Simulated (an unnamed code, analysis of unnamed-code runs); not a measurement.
# Migration in Be2C (Fm-3m): V_Be hop (3.1 Å), charge 0

Wanted: path and barrier of a jump of Be in Be2C (Fm-3m) at charge 0. The case: V_Be hop (3.1 Å), in a cell of 48 host atoms with 1 Be taken out.

Calculated with the unnamed code; plane-wave PAW DFT, PBE; nudged elastic band between two relaxed defect structures.

## 1. The structure

The cell holds 47 atoms: 31 Be and 16 C. Cell: a = 7.497 Å, b = 7.497 Å, c = 7.497 Å, α = 109.5°, β = 109.5°, γ = 109.5°. It derives from Be2C (space group Fm-3m). Nearest the centre at fractional (0.125, 0.375, 0.250): C38 at 1.08 Å, Be2 at 1.53 Å, Be21 at 1.53 Å, Be18 at 1.53 Å, C45 at 2.42 Å, C37 at 2.42 Å, C34 at 2.42 Å, C32 at 2.42 Å.

The cell's shortest repeat is 7.5 Å.

## 2. Relaxation of the start point, charge 0

The ends come first: from an unrelaxed start the top is counted from too high an energy, and the barrier comes out too low. Small random displacements break the symmetry of the ideal sites, so that the defect can distort if it gains by it. A width of 0.01 eV lets levels that lie close at the Fermi energy share an electron.

A first try with fixed occupations did not converge, so this run has a small smearing.

Contents of q0.start_smeared/input.yaml:

```yaml
crystal:
  lattice:
    - [-4.32839412, 4.32839412, 4.32839412]
    - [4.32839412, -4.32839412, 4.32839412]
    - [4.32839412, 4.32839412, -4.32839412]
  atoms:
    - { symbol: Be, position: [0.0, 0.0, 0.25] }
    - { symbol: Be, position: [0.0, 0.25, 0.0] }
    - { symbol: Be, position: [0.0, 0.5, 0.75] }
    - { symbol: Be, position: [0.0, 0.75, 0.5] }
    - { symbol: Be, position: [0.25, 0.0, 0.0] }
    - { symbol: Be, position: [0.25, 0.25, 0.75] }
    - { symbol: Be, position: [0.25, 0.75, 0.25] }
    - { symbol: Be, position: [0.5, 0.0, 0.75] }
    - { symbol: Be, position: [0.5, 0.25, 0.5] }
    - { symbol: Be, position: [0.5, 0.5, 0.25] }
    - { symbol: Be, position: [0.5, 0.75, 0.0] }
    - { symbol: Be, position: [0.75, 0.0, 0.5] }
    - { symbol: Be, position: [0.75, 0.25, 0.25] }
    - { symbol: Be, position: [0.75, 0.5, 0.0] }
    - { symbol: Be, position: [0.75, 0.75, 0.75] }
    - { symbol: Be, position: [0.0, 0.0, 0.75] }
    - { symbol: Be, position: [0.0, 0.25, 0.5] }
    - { symbol: Be, position: [0.0, 0.5, 0.25] }
    - { symbol: Be, position: [0.0, 0.75, 0.0] }
    - { symbol: Be, position: [0.25, 0.0, 0.5] }
    - { symbol: Be, position: [0.25, 0.25, 0.25] }
    - { symbol: Be, position: [0.25, 0.5, 0.0] }
    - { symbol: Be, position: [0.25, 0.75, 0.75] }
    - { symbol: Be, position: [0.5, 0.0, 0.25] }
    - { symbol: Be, position: [0.5, 0.25, 0.0] }
    - { symbol: Be, position: [0.5, 0.5, 0.75] }
    - { symbol: Be, position: [0.5, 0.75, 0.5] }
    - { symbol: Be, position: [0.75, 0.0, 0.0] }
    - { symbol: Be, position: [0.75, 0.25, 0.75] }
    - { symbol: Be, position: [0.75, 0.5, 0.5] }
    - { symbol: Be, position: [0.75, 0.75, 0.25] }
    - { symbol: C, position: [0.0, 0.0, 0.0] }
    - { symbol: C, position: [0.0, 0.25, 0.75] }
    - { symbol: C, position: [0.0, 0.5, 0.5] }
    - { symbol: C, position: [0.0, 0.75, 0.25] }
    - { symbol: C, position: [0.25, 0.0, 0.75] }
    - { symbol: C, position: [0.25, 0.25, 0.5] }
    - { symbol: C, position: [0.25, 0.5, 0.25] }
    - { symbol: C, position: [0.25, 0.75, 0.0] }
    - { symbol: C, position: [0.5, 0.0, 0.5] }
    - { symbol: C, position: [0.5, 0.25, 0.25] }
    - { symbol: C, position: [0.5, 0.5, 0.0] }
    - { symbol: C, position: [0.5, 0.75, 0.75] }
    - { symbol: C, position: [0.75, 0.0, 0.25] }
    - { symbol: C, position: [0.75, 0.25, 0.0] }
    - { symbol: C, position: [0.75, 0.5, 0.75] }
    - { symbol: C, position: [0.75, 0.75, 0.5] }
basis:
  ecutwfc: 420
  xc_grid: 2
hamiltonian:
  xc: pbe
kpoints:
  mp_grid: { grid: [1, 1, 1] }
scf:
  occupations: { method: fermi_dirac, width: 0.01 }
  max_iter: 80
output:
  forces: true
relax:
  f_tol: 0.015
  max_steps: 70
  random_displacement: { amplitude: 0.03, seed: 2432 }
```

Started as:

```
$ dft run input.yaml --threads 4 --pin off --max-ram 7536MiB --backend cpu --events-out ev --progress --plain --runs-dir out
```

Numbers of over 12 decimals in the logs are rounded to 6 here.

The program printed:

```text
[... repeated set-up lines and file paths are left out, and long positions are rounded to six places ...]
The last accepted step is kept in <dir> (removed where the run ends without a failure and the disk answers)
Engine: dft, aarch64-unknown-linux-gnu
Pseudopotentials: kind: paw
Pseudopotential: Be, paw, valence charge 2, recommended cutoff 420 eV (normal), Be.paw
Pseudopotential: C, paw, valence charge 4, recommended cutoff 420 eV (normal), C.paw
Functional definition: PBE
  parameter kappa = 0.804
  parameter beta = 0.066725
  exchange = pbe_x(kappa = kappa, mu = beta*pi^2/3)
  correlation = pbe_c(beta = beta)
Crystal: 47 atoms, lattice volume = 324.370 Å³
Basis set: ecut = 420 eV, 6363 PW (Γ), exchange–correlation on 108×108×108 points (8 copies of the dense FFT grid, shifted against one another)
Bands: 110, of which v1, the nominal top of the filled ones, is band 63 counted from 1 (62 counted from 0)
Symmetry: 1 space group operations
k-points: 1
Non-local potential: Be, projectors of the file, l = 0: 2, l = 1: 2, l = 2: 1
Non-local potential: C, projectors of the file, l = 0: 2, l = 1: 2, l = 2: 1
PAW form: soft (Blöchl's): semilocal exchange-correlation on the pseudo side does not see the compensation charge
PAW one-centre angular grid: Be, 110 points (default); XC on 64 Gauss nodes
PAW one-centre angular grid: C, 110 points (default); XC on 64 Gauss nodes
Initial density: superposition of atomic densities (neutral atoms: chi_scale 0, normalization atom), corrected by the library's trained network
Initial wavefunctions: pseudopotential atomic-orbital guess
Functional: x = pbe(κ = 0.804, μ = 0.219515), c = pbe(β = 0.066725)
SCF iter   1: F=—  HF=-6895.495350 eV  |F-HF|=—  |Δ(HF+E_count)|=         —  Δρ=9.57e-3  dr2=2.58e-1  ethr=1.77e-3  ⟨swp⟩=9.0  Hψ=697  notcnv=0  defer=18
preconditioner: auto → Resta (q_TF=auto, 2.330 Å⁻¹)  ε∞=4.2  [insulator: Δε(μ)=0.044 eV  Ē_g=12.919 eV  σ=0.010 eV  W_gap=0.80  n_scr=78 (ndim 8)  ℏωp=23.1 eV  f_vac=0.000  D(μ)=36.61/eV (n_scr^D=530)  ε∞_Penn≈4.2]
SCF iter   2: F=—  HF=-6895.448713 eV  |F-HF|=—  |Δ(HF+E_count)|=   4.66e-2  Δρ=3.62e-3  dr2=3.16e-2  ethr=2.05e-4  ⟨swp⟩=2.0  Hψ=128  notcnv=0  defer=27
SCF iter   3: F=—  HF=-6895.445627 eV  |F-HF|=—  |Δ(HF+E_count)|=   3.09e-3  Δρ=1.41e-3  dr2=6.39e-3  ethr=2.50e-5  ⟨swp⟩=1.0  Hψ=70  notcnv=0  defer=40
SCF iter   4: F=—  HF=-6895.445092 eV  |F-HF|=—  |Δ(HF+E_count)|=   5.35e-4  Δρ=6.40e-4  dr2=1.28e-3  ethr=5.07e-6  ⟨swp⟩=1.0  Hψ=70  notcnv=0  defer=40
SCF iter   5: F=—  HF=-6895.445031 eV  |F-HF|=—  |Δ(HF+E_count)|=   6.10e-5  Δρ=3.92e-4  dr2=3.61e-4  ethr=1.02e-6  ⟨swp⟩=3.0  Hψ=123  notcnv=0  defer=40
SCF iter   6: F=—  HF=-6895.445043 eV  |F-HF|=—  |Δ(HF+E_count)|=   1.22e-5  Δρ=1.40e-4  dr2=5.01e-5  ethr=2.86e-7  ⟨swp⟩=1.0  Hψ=70  notcnv=0  defer=40
SCF iter   7: F=—  HF=-6895.445050 eV  |F-HF|=—  |Δ(HF+E_count)|=   7.38e-6  Δρ=1.47e-4  dr2=5.31e-5  ethr=3.98e-8  ⟨swp⟩=3.0  Hψ=132  notcnv=0  defer=40
SCF iter   8: F=—  HF=-6895.445047 eV  |F-HF|=—  |Δ(HF+E_count)|=   2.86e-6  Δρ=8.50e-5  dr2=1.81e-5  ethr=3.98e-8  ⟨swp⟩=1.0  Hψ=70  notcnv=0  defer=40
SCF iter   9: F=-6895.445044 eV  HF=-6895.445046 eV  |F-HF|=1.51e-6  |Δ(HF+E_count)|=   1.40e-6  Δρ=2.97e-5  dr2=2.27e-6  ethr=4.46e-9  ⟨swp⟩=2.0  Hψ=247  notcnv=0
SCF 1 converged in 9 iterations: F = -6895.445044 eV  dr2 = 2.27e-6
  greatest PAW one-centre occupation: 0.623 electrons in one spin orbital (limit 2), on the C atom at site 42 (counted from 0), in its partial waves of l = 0
relax step   1: F+E_penalty+E_count = -6895.44504449 eV  Δ(F+E_penalty+E_count) = +0.000e0 eV  max|allowed force component| = 1.738e0 eV/Å  Δτ_max = 0.0000 Å  (9 SCF iters, dr2 threshold 5.63e-6 eV, accepted)
[... the SCF cycles and remarks between the steps are left out from here to the last step ...]
relax step   2: F+E_penalty+E_count = -6896.45786442 eV  Δ(F+E_penalty+E_count) = -1.013e0 eV  max|allowed force component| = 8.913e-1 eV/Å  Δτ_max = 0.0872 Å  (7 SCF iters, dr2 threshold 1.00e-4 eV, accepted)
relax step   3: F+E_penalty+E_count = -6896.59011332 eV  Δ(F+E_penalty+E_count) = -1.322e-1 eV  max|allowed force component| = 6.832e-1 eV/Å  Δτ_max = 0.2000 Å  (6 SCF iters, dr2 threshold 4.96e-5 eV, accepted)
relax step   4: F+E_penalty+E_count = -6896.86388176 eV  Δ(F+E_penalty+E_count) = -2.738e-1 eV  max|allowed force component| = 1.466e-1 eV/Å  Δτ_max = 0.0931 Å  (5 SCF iters, dr2 threshold 1.00e-4 eV, accepted)
relax step   5: F+E_penalty+E_count = -6896.88205411 eV  Δ(F+E_penalty+E_count) = -1.817e-2 eV  max|allowed force component| = 3.847e-2 eV/Å  Δτ_max = 0.0166 Å  (5 SCF iters, dr2 threshold 1.34e-6 eV, accepted)
relax step   6: F+E_penalty+E_count = -6896.88344629 eV  Δ(F+E_penalty+E_count) = -1.392e-3 eV  max|allowed force component| = 2.823e-2 eV/Å  Δτ_max = 0.0044 Å  (5 SCF iters, accepted)
SCF iter   1: F=—  HF=-6896.883983 eV  |F-HF|=—  |Δ(HF+E_count)|=         —  Δρ=4.98e-4  dr2=6.62e-4  ethr=6.23e-6  ⟨swp⟩=3.0  Hψ=208  notcnv=0  defer=40
SCF iter   2: F=—  HF=-6896.883801 eV  |F-HF|=—  |Δ(HF+E_count)|=   1.83e-4  Δρ=1.64e-4  dr2=7.67e-5  ethr=5.25e-7  ⟨swp⟩=1.0  Hψ=127  notcnv=0  defer=40
SCF iter   3: F=—  HF=-6896.883760 eV  |F-HF|=—  |Δ(HF+E_count)|=   4.05e-5  Δρ=4.13e-5  dr2=6.86e-6  ethr=6.09e-8  ⟨swp⟩=3.0  Hψ=132  notcnv=0  defer=40
SCF iter   4: F=—  HF=-6896.883758 eV  |F-HF|=—  |Δ(HF+E_count)|=   1.73e-6  Δρ=1.58e-5  dr2=5.27e-7  ethr=5.45e-9  ⟨swp⟩=3.0  Hψ=132  notcnv=0  defer=40
SCF iter   5: F=-6896.883758 eV  HF=-6896.883758 eV  |F-HF|=2.13e-8  |Δ(HF+E_count)|=   8.63e-8  Δρ=2.85e-6  dr2=3.10e-8  ethr=7.94e-11  ⟨swp⟩=4.0  Hψ=281  notcnv=0
SCF 7 converged in 5 iterations: F = -6896.883758 eV  dr2 = 3.10e-8
relax step   7: F+E_penalty+E_count = -6896.88375826 eV  Δ(F+E_penalty+E_count) = -3.120e-4 eV  max|allowed force component| = 1.049e-2 eV/Å  Δτ_max = 0.0048 Å  (5 SCF iters, accepted)
SCF converged after 5 iterations
Free energy (F): -6896.883758 eV
Harris-Foulkes:  -6896.883758 eV  (|F-HF|=2.13e-8)
Internal energy: -6896.883733 eV  (E = F + TS)
E sigma→0 (E₀):  -6896.883746 eV
Entropy (-TS):   -0.000025 eV (-0.001 meV/atom)
Fermi energy:    9.434549 eV
--- Per-component energies (eV) ---
  E_band       = 373.101243
  E_kinetic    = 2141.256422
  E_local      = -1454.327595  (includes V_loc(G=0)·N_el)
  E_nonlocal   = 558.960084
  E_hartree    = 452.839005
  E_xc         = -1404.212664
  E_vxc        = -1627.793400  (∫ρ·V_xc dr)
  E_paw        = -3434.638014  (= ΣΔE_a)
  E_vpaw       = -150.672481  (= ΣTr[D̂ρ^β])
  E_aug_tail   = 0.000114  (compensation charges beyond the density's cutoff)
  E_ewald      = -3756.761086
  E_smearing   = -0.000025  (= −TS)
  E_closure    = -0.000000  (closes the sum)
  Σ components = -6896.883758   (vs F -6896.883758, Δ=0.00e0)
--- Forces (eV/Å), atoms counted from 1 ---
  atom   1  Be     0.00084335    -0.00391525    -0.00267918
  atom   2  Be     0.00285181     0.00493558     0.00372583
  [... 14 atoms left out ...]
  atom  17  Be     0.00127955    -0.00436729    -0.00293691
  atom  18  Be    -0.00311159    -0.00090644     0.00224898
  [... 2 atoms left out ...]
  atom  21  Be    -0.00072043    -0.00516639     0.00452812
  atom  22  Be    -0.00372876    -0.00178077    -0.00375332
  [... 9 atoms left out ...]
  atom  32  C      0.00274125    -0.00119806     0.00280366
  [... 1 atom left out ...]
  atom  34  C     -0.00202278     0.00128151     0.00157656
  [... 2 atoms left out ...]
  atom  37  C      0.00017938     0.00211534    -0.00062525
  atom  38  C      0.00124255    -0.00067026    -0.00372127
  [... 6 atoms left out ...]
  atom  45  C     -0.00084832     0.00379885     0.00020284
  [... 2 atoms left out ...]
  max |Σ_I F_I| component: 3.59e-5 eV/Å
--- Relaxed structure (7 steps of the walk, 7 accepted, 0 SCFs on fresh bases) ---
  F+E_penalty+E_count = -6896.88375826 eV   max|allowed force component| = 1.049e-2 eV/Å
  atoms:
    - { symbol: Be, position: [0.001567, -0.001412, 0.251447] }
    - { symbol: Be, position: [0.001493, 0.251158, -0.001238] }
    [... 14 atoms left out ...]
    - { symbol: Be, position: [0.024422, 0.274070, 0.503015] }
    - { symbol: Be, position: [0.024479, 0.502802, 0.274394] }
    [... 2 atoms left out ...]
    - { symbol: Be, position: [0.253117, 0.274050, 0.274309] }
    - { symbol: Be, position: [0.253149, 0.502790, -0.001092] }
    [... 9 atoms left out ...]
    - { symbol: C, position: [0.000766, 0.001196, 0.001460] }
    [... 1 atom left out ...]
    - { symbol: C, position: [-0.014265, 0.499083, 0.499331] }
    [... 2 atoms left out ...]
    - { symbol: C, position: [0.249413, 0.235455, 0.499309] }
    - { symbol: C, position: [0.249460, 0.499096, 0.235640] }
    [... 6 atoms left out ...]
    - { symbol: C, position: [0.751557, 0.250439, 0.001461] }
    [... 2 atoms left out ...]
```

Elapsed: 7.6 s, on 4 threads of Arm Neoverse V1, shared host; peak memory 0.44 GiB; 27 s of CPU time.

Step by step:

```
step  energy less that of the first step (eV)  largest force component (eV/Å)
   1                                   0.0000                          1.7377
   2                                  -1.0128                          0.8913
   3                                  -1.1451                          0.6832
   4                                  -1.4188                          0.1466
   5                                  -1.4370                          0.0385
   6                                  -1.4384                          0.0282
   7                                  -1.4387                          0.0105
```

The atoms that moved most (Å, from the sites as typed, ahead of the random displacement, the mean shift of all atoms taken out):

| atom | dx | dy | dz | length |
| --- | --- | --- | --- | --- |
| Be18 | 0.014 | 0.199 | 0.014 | 0.200 |
| Be17 | 0.014 | 0.014 | 0.198 | 0.199 |
| Be21 | 0.198 | 0.014 | 0.014 | 0.199 |
| Be23 | -0.115 | 0.012 | 0.012 | 0.116 |
| Be27 | 0.012 | 0.012 | -0.115 | 0.116 |
| Be26 | 0.012 | -0.114 | 0.012 | 0.115 |
| C38 | -0.062 | -0.061 | 0.057 | 0.104 |
| C34 | 0.057 | -0.061 | -0.062 | 0.104 |

Neighbours of Be2 at the end:

| atom | distance (Å) |
| --- | --- |
| C38 | 1.833 |
| C33 | 1.874 |
| C45 | 1.879 |
| C32 | 1.879 |
| Be29 | 2.146 |
| Be16 | 2.146 |
| Be28 | 2.147 |
| Be22 | 2.178 |
| Be21 | 2.192 |
| Be18 | 2.192 |

Read from the output:

```yaml
free_energy: -6896.8838 eV
largest_move_from_the_ideal_geometry_of_this_structure_a_common_shift_of_the_far_atoms_taken_out: 0.2042 Å
```

The relaxation gained 1.439 eV and ended with a largest force component of 0.010 eV/Å.

## 3. Relaxation of the end point, charge 0

The end point is relaxed in the same cell and settings, so that the two energies compare.

Contents of q0.end/input.yaml:

```yaml
crystal:
  lattice:
    - [-4.32839412, 4.32839412, 4.32839412]
    - [4.32839412, -4.32839412, 4.32839412]
    - [4.32839412, 4.32839412, -4.32839412]
  atoms:
    - { symbol: Be, position: [0.0, 0.0, 0.25] }
    - { symbol: Be, position: [0.25, 0.5, 0.5] }
[... 7 atom lines left out ...]
    - { symbol: Be, position: [0.5, 0.5, 0.25] }
[... 7 atom lines left out ...]
    - { symbol: Be, position: [0.0, 0.5, 0.25] }
[... 2 atom lines left out ...]
    - { symbol: Be, position: [0.25, 0.25, 0.25] }
    - { symbol: Be, position: [0.25, 0.5, 0.0] }
[... 4 atom lines left out ...]
    - { symbol: Be, position: [0.5, 0.75, 0.5] }
    - { symbol: Be, position: [0.75, 0.0, 0.0] }
[... 3 atom lines left out ...]
    - { symbol: C, position: [0.0, 0.0, 0.0] }
[... 1 atom line left out ...]
    - { symbol: C, position: [0.0, 0.5, 0.5] }
[... 2 atom lines left out ...]
    - { symbol: C, position: [0.25, 0.25, 0.5] }
    - { symbol: C, position: [0.25, 0.5, 0.25] }
[... 6 atom lines left out ...]
    - { symbol: C, position: [0.75, 0.25, 0.0] }
[... 1 atom line left out ...]
    - { symbol: C, position: [0.75, 0.75, 0.5] }
basis:
  ecutwfc: 420
  xc_grid: 2
hamiltonian:
  xc: pbe
kpoints:
  mp_grid: { grid: [1, 1, 1] }
scf:
  occupations: { method: fermi_dirac, width: 0.01 }
  max_iter: 80
output:
  forces: true
relax:
  f_tol: 0.015
  max_steps: 70
  random_displacement: { amplitude: 0.03, seed: 2432 }
```

The program printed:

```text
[...]
Crystal: 47 atoms, lattice volume = 324.370 Å³
Basis set: ecut = 420 eV, 6363 PW (Γ), exchange–correlation on 108×108×108 points (8 copies of the dense FFT grid, shifted against one another)
Bands: 110, of which v1, the nominal top of the filled ones, is band 63 counted from 1 (62 counted from 0)
Symmetry: 1 space group operations
k-points: 1
[...]
SCF iter   1: F=—  HF=-6895.298715 eV  |F-HF|=—  |Δ(HF+E_count)|=         —  Δρ=8.33e-3  dr2=2.20e-1  ethr=1.77e-3  ⟨swp⟩=8.0  Hψ=639  notcnv=0  defer=24
[...]
SCF iter   8: F=-6895.258690 eV  HF=-6895.258691 eV  |F-HF|=6.58e-7  |Δ(HF+E_count)|=   2.03e-6  Δρ=2.42e-5  dr2=1.62e-6  ethr=4.46e-9  ⟨swp⟩=4.0  Hψ=254  notcnv=0
SCF 1 converged in 8 iterations: F = -6895.258690 eV  dr2 = 1.62e-6
[...]
atom  45  C     -0.00322990     0.00261152     0.00446776
  [... 2 atoms left out ...]
  max |Σ_I F_I| component: 2.50e-5 eV/Å
--- Relaxed structure (7 steps of the walk, 7 accepted, 0 SCFs on fresh bases) ---
  F+E_penalty+E_count = -6896.88371929 eV   max|allowed force component| = 1.276e-2 eV/Å
  atoms:
    - { symbol: Be, position: [-0.003942, -0.006819, 0.241217] }
    - { symbol: Be, position: [0.248682, 0.498423, 0.493801] }
    [... 14 atoms left out ...]
    - { symbol: Be, position: [0.003166, 0.252800, 0.498944] }
    - { symbol: Be, position: [0.002716, 0.487755, 0.237982] }
    [... 2 atoms left out ...]
    - { symbol: Be, position: [0.238256, 0.252399, 0.238134] }
    - { symbol: Be, position: [0.238070, 0.487695, 0.002629] }
    [... 9 atoms left out ...]
    - { symbol: C, position: [-0.000586, -0.014554, -0.000682] }
    [... 1 atom left out ...]
    - { symbol: C, position: [-0.001059, 0.498410, 0.496063] }
    [... 2 atoms left out ...]
    - { symbol: C, position: [0.248758, 0.248587, 0.496031] }
    - { symbol: C, position: [0.263536, 0.513165, 0.263463] }
    [... 6 atoms left out ...]
    - { symbol: C, position: [0.735714, 0.249082, -0.000668] }
    [... 2 atoms left out ...]
[key lines of the parts left out:]
SCF converged after 5 iterations
Free energy (F): -6896.883719 eV
Fermi energy:    9.434674 eV
```

It took 7.5 s on 4 threads; peak memory 0.44 GiB; 26 s of CPU time.

Relaxation path:

```csv
step,energy less that of the first step (eV),largest force component (eV/Å)
1,0.0000,1.9078
2,-1.1542,1.0274
3,-1.4213,0.5832
4,-1.5980,0.1816
5,-1.6214,0.0872
6,-1.6246,0.0337
7,-1.6250,0.0128
```

The atoms that moved most (Å, from the sites as typed, ahead of the random displacement, the mean shift of all atoms taken out):

```
atom      dx      dy      dz  length
Be29   0.014   0.199   0.014   0.200
Be16   0.197   0.014   0.014   0.198
Be28   0.014   0.014   0.197   0.198
Be22   0.012   0.012  -0.115   0.116
Be18  -0.115   0.012   0.012   0.116
Be21   0.012  -0.113   0.012   0.115
 C33  -0.062  -0.061   0.057   0.104
 C45   0.057  -0.062  -0.062   0.104
```

Neighbours of Be2 at the end:

```csv
atom,distance (Å)
C38,1.804
C34,1.878
C37,1.879
C43,1.906
Be18,2.128
Be21,2.128
Be17,2.148
Be27,2.186
Be23,2.204
Be26,2.204
```

Numbers from this step:

| Quantity | Value |
| --- | --- |
| free energy | -6896.8837 eV |
| largest move from the ideal geometry of this structure, a common shift of the far atoms taken out | 0.1971 Å |

The relaxation gained 1.625 eV and ended with a largest force component of 0.013 eV/Å. The end lies within 1 meV of the start.

[end of part 1 of 3]

[Logs are printed without paths, hosts, clocks, repeated set-up lines and the standing remarks that a program may print on its own settings, such as how far it seeks lower states.]

[Hosts, paths, dates, database ids (printed as entryN), source tags and the programs' standing remarks are cut or masked in the printed files.]
